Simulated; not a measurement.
# Deformation potentials of SnO2 (Cassiterite) by GW, part 2 of 2

Wanted: gap changes of SnO2 (Cassiterite) under several strains (per length; ions relaxed at each).

A semilocal functional, HSE06 and G0W0, plane waves, PAW. Known limits of the many-body steps: not at the basis limit; no spin-orbit coupling; coarse k mesh.

So far. Step 12 (Hydrostatic -2.0 %: G0W0): The gap on the mesh goes from 1.95 eV to 3.66 eV, a correction of +1.71 eV. Between the two edge states, bare exchange in place of the xc potential would open the gap by 10.49 eV, and correlation takes back 8.78 eV. Step 13 (Hydrostatic -2.0 %: HSE06): The gap stands +1.82 eV against PBE.

## (15) Uniaxial along z -4.0 %: PBE

The input, input.yaml:

```yaml
crystal:
  lattice:
    - [4.738, 0.0, 0.0]
    - [0.0, 4.738, 0.0]
    - [0.0, 0.0, 3.05904]
  atoms:
    - { symbol: Sn, position: [0.0, 0.0, 0.0] }
    - { symbol: Sn, position: [0.5, 0.5, 0.5] }
    - { symbol: O, position: [0.3030055605, 0.3030055605, 0.0] }
    - { symbol: O, position: [0.1969944395, 0.8030055605, 0.5] }
    - { symbol: O, position: [0.6969944395, 0.6969944395, 0.0] }
    - { symbol: O, position: [0.8030055605, 0.1969944395, 0.5] }
kpoints:
  mp_grid: { grid: [6, 6, 8] }
  band_path:
    path:
      - [0.0, 0.0, 0.0]
      - [0.0, 0.5, 0.0]
      - [0.5, 0.5, 0.0]
      - [0.0, 0.0, 0.5]
      - [0.0, 0.5, 0.5]
      - [0.5, 0.5, 0.5]
    npoints: 1
hamiltonian:
  xc: pbe
scf:
  occupations: { method: fermi_dirac, width: 0.02 }
  n_extra_bands: 6
output:
  eigenvalues: true
  forces: true
  stress: true
  write_density: true
  write_potential: true
  elf: true
  volumetric_format: npy
```

Launch:

```bash
dft run input.yaml --threads 3 --pin off --max-ram 92160MiB --backend cuda --events-out ev --progress --plain --runs-dir out --devices 1 --max-vram 13GiB  # rebuilt from the run's record
```

Wall time 13 s (1 × NVIDIA H100 80GB HBM3 (shared by 6 runs) with 3 threads of AMD EPYC 7R13 (Zen 3), shared host); peak memory 0.93 GiB; 6 s of CPU time.

Numbers from this step:

| Property | Result |
| --- | --- |
| pressure | 22.43 GPa |
| gap | 1.782 eV |
| valence top at | Γ |
| conduction bottom at | Γ |
| least direct gap | 1.782 eV |

The gap is direct, at Γ. The pressure of 22 GPa says that this functional would expand the cell; it is kept.

## (16) Uniaxial along z -4.0 %: G0W0

This step: G0W0 on PBE, plane waves, PAW.

input.yaml, the sections that differ from step 15:

```yaml
kpoints:
  mp_grid: { grid: [4, 4, 4] }
scf:
  occupations: { method: fixed }
gw:
  n_empty_bands: 269
  ecut_chi: 140
  qp_bands: [v2, c2]
  qp_kpoints: band_edges
  screening: { model: contour_deformation }
# crystal, hamiltonian: as in step 15
# output: removed
```

Run time: 28 s. Hardware: 1 × NVIDIA H100 80GB HBM3 (shared by 6 runs) with 3 threads; peak memory 1.4 GiB.

This step gave:

| Property | Result |
| --- | --- |
| bands summed | 295 |
| RPA ε∞ on this mesh (eigenvalues) | 4.073, 4.073, 4.433 |
| plane waves in the screening matrix | 265 |
| G0W0 gap on the mesh | 3.457 eV |
| k of the valence top | 0, 0, 0 |
| k of the conduction bottom | 0, 0, 0 |
| starting gap on the mesh | 1.780 eV |
| least direct G0W0 gap on the computed points | 3.457 eV |

The gap on the mesh goes from 1.78 eV to 3.46 eV, a correction of +1.68 eV. Between the two edge states, bare exchange in place of the xc potential would open the gap by 10.38 eV, and correlation takes back 8.70 eV.

## (17) Uniaxial along z -4.0 %: HSE06

This step: DFT, HSE06, plane waves, PAW.

input.yaml, as its differences from that of step 16:

```diff
@@ -14,11 +14,21 @@
   mp_grid: { grid: [4, 4, 4] }
+  band_path:
+    path:
+      - [0.0, 0.0, 0.0]
+      - [0.0, 0.5, 0.0]
+      - [0.5, 0.5, 0.0]
+      - [0.0, 0.0, 0.5]
+      - [0.0, 0.5, 0.5]
+      - [0.5, 0.5, 0.5]
+    npoints: 1
 hamiltonian:
-  xc: pbe
+  xc: hse06
 scf:
   occupations: { method: fixed }
-gw:
-  n_empty_bands: 269
-  ecut_chi: 140
-  qp_bands: [v2, c2]
-  qp_kpoints: band_edges
-  screening: { model: contour_deformation }
+  n_extra_bands: 6
+output:
+  eigenvalues: true
+  write_density: true
+  write_potential: true
+  elf: true
+  volumetric_format: npy
```

Run time: 24 s. Hardware: 1 × NVIDIA H100 80GB HBM3 (shared by 6 runs) with 3 threads; peak memory 1.3 GiB.

This step gave:

```
gap                  : 3.584 eV
valence top at       : Γ
conduction bottom at : Γ
least direct gap     : 3.584 eV
```

The gap stands +1.80 eV against PBE.

## (18) Biaxial in xy +2.0 %: relaxing the ions

This step: DFT, PBE, plane waves, PAW.

The cell differs from the one that the last finished run ended in (a 4.738 → 4.833 Å, b 4.738 → 4.833 Å, c 3.059 → 3.187 Å).

The input, input.yaml:

```yaml
crystal:
  lattice:
    - [4.83276, 0.0, 0.0]
    - [0.0, 4.83276, 0.0]
    - [0.0, 0.0, 3.1865]
  atoms:
    - { symbol: Sn, position: [0.0, 0.0, 0.0] }
    - { symbol: Sn, position: [0.5, 0.5, 0.5] }
    - { symbol: O, position: [0.305398589, 0.305398589, 0.0] }
    - { symbol: O, position: [0.194601411, 0.805398589, 0.5] }
    - { symbol: O, position: [0.694601411, 0.694601411, 0.0] }
    - { symbol: O, position: [0.805398589, 0.194601411, 0.5] }
kpoints:
  mp_grid: { grid: [4, 4, 6] }
hamiltonian:
  xc: pbe
scf:
  occupations: { method: fermi_dirac, width: 0.02 }
relax:
  f_tol: 0.01
output:
  write_density: true
  write_potential: true
  elf: true
  volumetric_format: npy
```

Wall time 7.8 s (1 × NVIDIA H100 80GB HBM3 (shared by 6 runs) with 3 threads); peak memory 0.98 GiB; 4 s of CPU time.

No atom moved by 0.005 Å in the relaxation.

## (19) Biaxial in xy +2.0 %: PBE

The input, input.yaml:

```yaml
crystal:
  lattice:
    - [4.83276, 0.0, 0.0]
    - [0.0, 4.83276, 0.0]
    - [0.0, 0.0, 3.1865]
  atoms:
    - { symbol: Sn, position: [0.0, 0.0, 0.0] }
    - { symbol: Sn, position: [0.5, 0.5, 0.5] }
    - { symbol: O, position: [0.3059321215, 0.3059321215, 0.0] }
    - { symbol: O, position: [0.1940678785, 0.8059321215, 0.5] }
    - { symbol: O, position: [0.6940678785, 0.6940678785, 0.0] }
    - { symbol: O, position: [0.8059321215, 0.1940678785, 0.5] }
kpoints:
  mp_grid: { grid: [6, 6, 8] }
  band_path:
    path:
      - [0.0, 0.0, 0.0]
      - [0.0, 0.5, 0.0]
      - [0.5, 0.5, 0.0]
      - [0.0, 0.0, 0.5]
      - [0.0, 0.5, 0.5]
      - [0.5, 0.5, 0.5]
    npoints: 1
hamiltonian:
  xc: pbe
scf:
  occupations: { method: fermi_dirac, width: 0.02 }
  n_extra_bands: 6
output:
  eigenvalues: true
  forces: true
  stress: true
```

Elapsed: 7.2 s, on 1 × NVIDIA H100 80GB HBM3 (shared by 6 runs) with 3 threads; peak memory 0.94 GiB.

This step gave:

| Property | Result |
| --- | --- |
| pressure | 3.160 GPa |
| gap | 0.8792 eV |
| valence top at | Γ |
| conduction bottom at | Γ |
| least direct gap | 0.8792 eV |

The gap is direct, at Γ.

## (20) Biaxial in xy +2.0 %: G0W0

This step: G0W0 on PBE, plane waves, PAW.

input.yaml, the sections that differ from step 19:

```yaml
kpoints:
  mp_grid: { grid: [4, 4, 4] }
scf:
  occupations: { method: fixed }
gw:
  n_empty_bands: 269
  ecut_chi: 140
  qp_bands: [v2, c2]
  qp_kpoints: band_edges
  screening: { model: contour_deformation }
# crystal, hamiltonian: as in step 19
# output: removed
```

Elapsed: 16 s, on 1 × NVIDIA H100 80GB HBM3 (shared by 6 runs) with 3 threads; peak memory 1.4 GiB; 17 s of CPU time.

This step gave:

```
bands summed                                 : 295
RPA ε∞ on this mesh (eigenvalues)            : 4.970, 4.970, 5.043
plane waves in the screening matrix          : 275
G0W0 gap on the mesh                         : 2.228 eV
k of the valence top                         : 0, 0, 0
k of the conduction bottom                   : 0, 0, 0
starting gap on the mesh                     : 0.8775 eV
least direct G0W0 gap on the computed points : 2.228 eV
```

The gap on the mesh goes from 0.88 eV to 2.23 eV, a correction of +1.35 eV. Between the two edge states, bare exchange in place of the xc potential would open the gap by 9.94 eV, and correlation takes back 8.59 eV.

## (21) Biaxial in xy +2.0 %: HSE06

This step: DFT, HSE06, plane waves, PAW.

input.yaml, as its differences from that of step 20:

```diff
@@ -14,11 +14,17 @@
   mp_grid: { grid: [4, 4, 4] }
+  band_path:
+    path:
+      - [0.0, 0.0, 0.0]
+      - [0.0, 0.5, 0.0]
+      - [0.5, 0.5, 0.0]
+      - [0.0, 0.0, 0.5]
+      - [0.0, 0.5, 0.5]
+      - [0.5, 0.5, 0.5]
+    npoints: 1
 hamiltonian:
-  xc: pbe
+  xc: hse06
 scf:
   occupations: { method: fixed }
-gw:
-  n_empty_bands: 269
-  ecut_chi: 140
-  qp_bands: [v2, c2]
-  qp_kpoints: band_edges
-  screening: { model: contour_deformation }
+  n_extra_bands: 6
+output:
+  eigenvalues: true
```

It took 20 s on 1 × NVIDIA H100 80GB HBM3 (shared by 6 runs) with 3 threads; peak memory 1.3 GiB.

Numbers from this step:

```
gap                  : 2.592 eV
valence top at       : Γ
conduction bottom at : Γ
least direct gap     : 2.592 eV
```

The gap stands +1.71 eV against PBE.

## (22) Uniaxial along x +3.0 %: relaxing the ions

This step: DFT, PBE, plane waves, PAW.

The cell differs from the one that the last finished run ended in (a 4.833 → 4.880 Å, b 4.833 → 4.738 Å).

The input, input.yaml:

```yaml
crystal:
  lattice:
    - [4.88014, 0.0, 0.0]
    - [0.0, 4.738, 0.0]
    - [0.0, 0.0, 3.1865]
  atoms:
    - { symbol: Sn, position: [0.0, 0.0, 0.0] }
    - { symbol: Sn, position: [0.5, 0.5, 0.5] }
    - { symbol: O, position: [0.305398589, 0.305398589, 0.0] }
    - { symbol: O, position: [0.194601411, 0.805398589, 0.5] }
    - { symbol: O, position: [0.694601411, 0.694601411, 0.0] }
    - { symbol: O, position: [0.805398589, 0.194601411, 0.5] }
kpoints:
  mp_grid: { grid: [4, 4, 6] }
hamiltonian:
  xc: pbe
scf:
  occupations: { method: fermi_dirac, width: 0.02 }
relax:
  f_tol: 0.01
output:
  write_density: true
  write_potential: true
  elf: true
  volumetric_format: npy
```

Wall time 8 s (1 × NVIDIA H100 80GB HBM3 (shared by 6 runs) with 3 threads); peak memory 1 GiB.

The steps of the relaxation:

| step | energy less that of the first step (eV) | largest force component (eV/Å) |
| --- | --- | --- |
| 1 | 0.0000 | 0.0554 |
| 2 | -0.0008 | 0.0256 |
| 3 | -0.0024 | 0.0045 |

The run keeps the 8 symmetry operations that it works with, so distortions that break them were not tested.

The atoms that moved most (Å):

| atom | dx | dy | dz | length |
| --- | --- | --- | --- | --- |
| O6 | 0.031 | 0.028 | 0.000 | 0.041 |
| O3 | 0.031 | -0.028 | 0.000 | 0.041 |
| O5 | -0.031 | 0.028 | 0.000 | 0.041 |
| O4 | -0.031 | -0.028 | 0.000 | 0.041 |

Final coordinates:

```xyz
6
Lattice="4.8801 0.0000 0.0000 0.0000 4.7380 0.0000 0.0000 0.0000 3.1865" Properties=species:S:1:pos:R:3 pbc="T T T"
Sn    0.0000    0.0000    0.0000
Sn    2.4401    2.3690    1.5933
O     1.5213    1.4194    0.0000
O     0.9188    3.7884    1.5933
O     3.3588    3.3186    0.0000
O     3.9614    0.9496    1.5933
```

## (23) Uniaxial along x +3.0 %: PBE

The input, input.yaml:

```yaml
crystal:
  lattice:
    - [4.88014, 0.0, 0.0]
    - [0.0, 4.738, 0.0]
    - [0.0, 0.0, 3.1865]
  atoms:
    - { symbol: Sn, position: [0.0, 0.0, 0.0] }
    - { symbol: Sn, position: [0.5, 0.5, 0.5] }
    - { symbol: O, position: [0.3117357299, 0.2995815107, 0.0] }
    - { symbol: O, position: [0.1882642701, 0.7995815107, 0.5] }
    - { symbol: O, position: [0.6882642701, 0.7004184893, 0.0] }
    - { symbol: O, position: [0.8117357299, 0.2004184893, 0.5] }
kpoints:
  mp_grid: { grid: [6, 6, 8] }
  band_path:
    path:
      - [0.0, 0.0, 0.0]
      - [0.0, 0.5, 0.0]
      - [0.5, 0.5, 0.0]
      - [0.0, 0.0, 0.5]
      - [0.0, 0.5, 0.5]
      - [0.5, 0.5, 0.5]
    npoints: 1
hamiltonian:
  xc: pbe
scf:
  occupations: { method: fermi_dirac, width: 0.02 }
  n_extra_bands: 6
output:
  eigenvalues: true
  forces: true
  stress: true
  write_density: true
  write_potential: true
  elf: true
  volumetric_format: npy
```

Elapsed: 11 s, on 1 × NVIDIA H100 80GB HBM3 (shared by 6 runs) with 3 threads; peak memory 0.99 GiB; 9 s of CPU time.

This step gave:

| Quantity | Value |
| --- | --- |
| pressure | 4.808 GPa |
| gap | 0.9933 eV |
| valence top at | Γ |
| conduction bottom at | Γ |
| least direct gap | 0.9933 eV |

The gap is direct, at Γ. The pressure of 5 GPa says that this functional would expand the cell; it is kept.

## (24) Uniaxial along x +3.0 %: G0W0

This step: G0W0 on PBE, plane waves, PAW.

input.yaml, the sections that differ from step 23:

```yaml
kpoints:
  mp_grid: { grid: [4, 4, 4] }
scf:
  occupations: { method: fixed }
gw:
  n_empty_bands: 269
  ecut_chi: 140
  qp_bands: [v2, c2]
  qp_kpoints: band_edges
  screening: { model: contour_deformation }
# crystal, hamiltonian: as in step 23
# output: removed
```

Run time: 27 s. Hardware: 1 × NVIDIA H100 80GB HBM3 (shared by 6 runs) with 3 threads; peak memory 1.6 GiB.

This step gave:

```yaml
bands_summed: 295
rpa_eps_infinity_on_this_mesh_eigenvalues: 4.812, 4.862, 4.971
plane_waves_in_the_screening_matrix: 271
g0w0_gap_on_the_mesh: 2.361 eV
k_of_the_valence_top: 0, 0, 0
k_of_the_conduction_bottom: 0, 0, 0
starting_gap_on_the_mesh: 0.9917 eV
least_direct_g0w0_gap_on_the_computed_points: 2.361 eV
```

The gap on the mesh goes from 0.99 eV to 2.36 eV, a correction of +1.37 eV. Between the two edge states, bare exchange in place of the xc potential would open the gap by 9.87 eV, and correlation takes back 8.50 eV.

## (25) Uniaxial along x +3.0 %: HSE06

This step: DFT, HSE06, plane waves, PAW.

input.yaml, as its differences from that of step 24:

```diff
@@ -14,11 +14,17 @@
   mp_grid: { grid: [4, 4, 4] }
+  band_path:
+    path:
+      - [0.0, 0.0, 0.0]
+      - [0.0, 0.5, 0.0]
+      - [0.5, 0.5, 0.0]
+      - [0.0, 0.0, 0.5]
+      - [0.0, 0.5, 0.5]
+      - [0.5, 0.5, 0.5]
+    npoints: 1
 hamiltonian:
-  xc: pbe
+  xc: hse06
 scf:
   occupations: { method: fixed }
-gw:
-  n_empty_bands: 269
-  ecut_chi: 140
-  qp_bands: [v2, c2]
-  qp_kpoints: band_edges
-  screening: { model: contour_deformation }
+  n_extra_bands: 6
+output:
+  eigenvalues: true
```

Elapsed: 26 s, on 1 × NVIDIA H100 80GB HBM3 (shared by 6 runs) with 3 threads; peak memory 1.4 GiB.

This step gave:

```yaml
gap: 2.706 eV
valence_top_at: Γ
conduction_bottom_at: Γ
least_direct_gap: 2.706 eV
```

The gap stands +1.71 eV against PBE.

## (26) Gaps under strain

Gaps in eV; G0W0 is the start's gap plus the shift on one mesh and one count of bands for all cells.

| strain | PBE | G0W0@PBE | HSE06 | change, PBE | change, G0W0@PBE | change, HSE06 |
| --- | --- | --- | --- | --- | --- | --- |
| unstrained | 1.24 | 2.73 | 3.00 | - | - | - |
| hydrostatic +1.5 % | 0.76 | 2.05 | 2.47 | −0.483 | −0.679 | −0.534 |
| hydrostatic -2.0 % | 1.95 | 3.66 | 3.78 | +0.710 | +0.930 | +0.773 |
| uniaxial along z -4.0 % | 1.78 | 3.46 | 3.58 | +0.537 | +0.723 | +0.581 |
| biaxial in xy +2.0 % | 0.88 | 2.23 | 2.59 | −0.366 | −0.505 | −0.411 |
| uniaxial along x +3.0 % | 0.99 | 2.36 | 2.71 | −0.252 | −0.373 | −0.297 |

## (27) Results

| Item | Value |
| --- | --- |
| unstrained | PBE 1.24, G0W0@PBE 2.73, HSE06 3.00 eV |
| hydrostatic +1.5 % | PBE 0.76, G0W0@PBE 2.05, HSE06 2.47 eV |
| hydrostatic -2.0 % | PBE 1.95, G0W0@PBE 3.66, HSE06 3.78 eV |
| uniaxial along z -4.0 % | PBE 1.78, G0W0@PBE 3.46, HSE06 3.58 eV |
| biaxial in xy +2.0 % | PBE 0.88, G0W0@PBE 2.23, HSE06 2.59 eV |
| uniaxial along x +3.0 % | PBE 0.99, G0W0@PBE 2.36, HSE06 2.71 eV |

**Reading.** Hydrostatic +1.5 %: the G0W0@PBE gap changes by −0.68 eV. Hydrostatic -2.0 %: the G0W0@PBE gap changes by +0.93 eV. Uniaxial along z -4.0 %: the G0W0@PBE gap changes by +0.72 eV. Biaxial in xy +2.0 %: the G0W0@PBE gap changes by −0.50 eV. The slope for hydrostatic strain is −0.460 eV for each per cent, between hydrostatic -2.0 % and hydrostatic +1.5 %. The slope for uniaxial z strain is −0.181 eV for each per cent, between uniaxial along z -4.0 % and unstrained. The slope for biaxial xy strain is −0.252 eV for each per cent, between unstrained and biaxial in xy +2.0 %. The slope for uniaxial x strain is −0.124 eV for each per cent, between unstrained and uniaxial along x +3.0 %. PBE misses the unstrained G0W0@PBE gap by −1.49 eV but its changes by 0.220 eV at most. HSE06 misses the unstrained G0W0@PBE gap by +0.27 eV but its changes by 0.157 eV at most. Levels are read on the mesh, at the zone's corners and at the band edges found on the unstrained path, so a valley that moves off them is missed. The count of screening plane waves jumps between cells, which leaves noise of a few hundredths of an eV in G0W0. The 4×4×4 mesh is coarse for this cell (its supercell is 13 Å along the shortest edge). The RPA ε∞ on it, from the PBE start, is 4.49 and 4.77; such meshes misread the long-range screening, most where the gap is narrow. The many-body steps are scalar-relativistic: spin-orbit coupling is not in them.

[Paths, hosts, dates, memory and timing lines, banners, echoed tables and standing remarks are left out of the program output.]

[Logs are printed without paths, hosts, clocks, repeated set-up lines and the standing remarks that a program may print on its own settings, such as how far it seeks lower states.]

[Runs of the session that timed out or met a known fault of the program may be left out.]

[Cells called generated may have been cut or substituted from an entry of the Crystallography Open Database or the Materials Project.]

[Hosts, paths, dates, database ids (printed as entryN), source tags and the programs' standing remarks are cut or masked in the printed files.]
